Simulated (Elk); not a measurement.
**EuAgAs: which magnetic order is lowest**

A self-consistent run ends on one state, which hangs on the start. Several orders of EuAgAs are started in Elk and their energies compared.

Program: Elk 11.2.3 (patched build). Level of theory: PBE with U = 6.00 eV on Eu f; all-electron APW+lo, Dirac cores, scalar-relativistic bands. Results are calculated unless marked as measured.

Most raw output is cut from this account.

**1. Set-up**

It takes space group P6_3/mmc (No. 194, hexagonal). The conventional cell has a = 4.516 Å, b = 4.516 Å, c = 8.107 Å, α = 90.00°, β = 90.00°, γ = 120.00°. Eu has 6 As at 3.30 Å and 6 Ag at 3.30 Å nearest. Ag has 3 As at 2.61 Å and 6 Eu at 3.30 Å nearest. Nearest to As lie 3 Ag at 2.61 Å and 6 Eu at 3.30 Å. Farther neighbours are not listed.

**2. Start 1: ferro ++**

Parallel moments need no larger cell; this start tests for a ferromagnetic state only. A Hubbard term is added for the open shell, at a value in common use.

The last three numbers of an atom's line are a seed field in its sphere. It points against the wanted moment and shrinks by the factor reducebf each loop.

elk.in reads:

```
tasks
  0
  33
  73

xctype
  20

rgkmax
  7.0

nempty
  8

swidth
  0.001837

reducebf
  0.6

epsengy
  1e-05

maxscl
  100

lmaxi
  3

lmaxo
  10

lmaxapw
  10

spinpol
  .true.

sppath
  './'

avec
  8.53400317881 0.00000000000 0.00000000000
  -4.26700158940 7.39066354884 0.00000000000
  0.00000000000 0.00000000000 15.32000969234

atoms
  3
  'Eu.in'
  2
  0.0000000000 0.0000000000 0.0000000000   0.000000 0.000000 -0.500000
  0.0000000000 0.0000000000 0.5000000000   0.000000 0.000000 -0.500000
  'Ag.in'
  2
  0.3333333333 0.6666666667 0.7500000000   0.000000 0.000000 0.000000
  0.6666666667 0.3333333333 0.2500000000   0.000000 0.000000 0.000000
  'As.in'
  2
  0.3333333333 0.6666666667 0.2500000000   0.000000 0.000000 0.000000
  0.6666666667 0.3333333333 0.7500000000   0.000000 0.000000 0.000000

ngridk
  8 8 4

dft+u
  1 1
  1 3 0.220496 0.000000

plot3d
  0 0 0
  1 0 0
  0 1 0
  0 0 1
  23 23 41
```

Run with:

```bash
OMP_NUM_THREADS=4 elk
```

It took 40 min on 4 threads of Arm Neoverse V1, shared host; peak memory 1.3 GiB; 2.5 h of CPU time.

Spin moment in the muffin-tin sphere by atom:

```csv
atom,spin moment in the muffin-tin sphere (μB)
Eu1,6.95
Eu2,6.95
Ag3,-0.02
Ag4,-0.02
As5,-0.06
As6,-0.06
```

Numbers from this step:

```
density of states at the Fermi level : 0.3391 states/eV/cell
moment between the spheres           : 0.2746 μB
magnetization                        : 14.01 μB
final state                          : ferromagnetic
```

After 33 cycles the largest moment stands at 6.95 μB.

**3. Start 2: antiferro +-**

An opposed order shows whether the pairs that it reverses prefer unlike signs.

Changes to elk.in since step 2:

```diff
@@ -2,4 +2,2 @@
   0
-  33
-  73
 
@@ -51,3 +49,3 @@
   0.0000000000 0.0000000000 0.0000000000   0.000000 0.000000 -0.500000
-  0.0000000000 0.0000000000 0.5000000000   0.000000 0.000000 -0.500000
+  0.0000000000 0.0000000000 0.5000000000   0.000000 0.000000 0.500000
   'Ag.in'
@@ -67,8 +65 @@
   1 3 0.220496 0.000000
-
-plot3d
-  0 0 0
-  1 0 0
-  0 1 0
-  0 0 1
-  23 23 41
```

Run with:

```bash
OMP_NUM_THREADS=4 elk
```

The job ended after 40 min (4 threads; peak memory 1.3 GiB; 2.5 h of CPU time).

Spin moment in the muffin-tin sphere by atom:

```csv
atom,spin moment in the muffin-tin sphere (μB)
Eu1,6.96
Eu2,-6.96
Ag3,0.00
Ag4,0.00
As5,0.00
As6,0.00
```

Read from the output:

```yaml
density_of_states_at_the_fermi_level: 0.2282 states/eV/cell
moment_between_the_spheres: 0 μB
magnetization: 0 μB
final_state: antiferromagnetic
```

It lies 0.301 meV a seeded atom under the first start, and its largest moment is 6.96 μB against 6.95 μB.

**4. Start 3: no spin polarisation**

A run without seeds gives the energy of the state without moments.

Changes to elk.in since step 3:

```diff
@@ -14,5 +14,2 @@
   0.001837
-
-reducebf
-  0.6
 
@@ -33,5 +30,2 @@
 
-spinpol
-  .true.
-
 sppath
@@ -48,4 +42,4 @@
   2
-  0.0000000000 0.0000000000 0.0000000000   0.000000 0.000000 -0.500000
-  0.0000000000 0.0000000000 0.5000000000   0.000000 0.000000 0.500000
+  0.0000000000 0.0000000000 0.0000000000   0.000000 0.000000 0.000000
+  0.0000000000 0.0000000000 0.5000000000   0.000000 0.000000 0.000000
   'Ag.in'
```

Run with:

```bash
OMP_NUM_THREADS=4 elk
```

The job ended after 32 min (4 threads; peak memory 0.85 GiB).

The run stopped without converging, so none of its numbers is a property of the system.

The energy still jumps by eV from cycle to cycle: the cycles are not settling, and other mixing or another start is needed.

After 100 loops the RMS change of the potential stands at 4e-02 Ha, and it does not fall steadily.

**5. Ranking**

These are free energies at a smearing of 0.05 eV, so its entropy term is in the differences. They are divided by the number of seeded atoms, so that cells of unlike size compare.

Orders:

```csv
start,final state,typed order kept,energy over the lowest (meV a seeded atom),largest sphere moment (μB),net moment (μB a primitive cell),DOS at the Fermi level (states/eV a primitive cell),mesh matched,CPU time (s)
ferro ++,ferromagnetic,yes,0.3014,6.949,14.01,0.3391,yes,8846
antiferro +-,antiferromagnetic,yes,0,6.96,0,0.2282,yes,8848
```

**6. Outcome**

```
lowest state found  : antiferromagnetic (typed antiferro +-)
largest site moment : 6.96 μB
next state          : ferromagnetic, 0.301 meV a seeded atom higher
```

The lowest state found is antiferromagnetic, reached from the start antiferro +-, with moments up to 6.96 μB. The two lowest states lie so close that the mesh, the functional or spin–orbit coupling could swap them. 1 start gave no converged result and is missing from the ranking; the run without spin is the one. Only 3 starts are shown; other collinear patterns, canted and longer-period orders are not. The f shell is half filled, so the spin-only picture is fair. A linearisation energy was not found in some loops, which can move the energies.

[Logs and program files are shortened in this print: banners, set-up blocks, solver, clock and traceback lines can be left out without a mark of their own.]

[Logs are printed without paths, hosts, clocks, repeated set-up lines and the standing remarks that a program may print on its own settings, such as how far it seeks lower states.]

[Hosts, paths, dates, database ids (printed as entryN), source tags and the programs' standing remarks are cut or masked in the printed files.]

[Where a cell is said to come from a database of computed structures, the database is the Materials Project.]
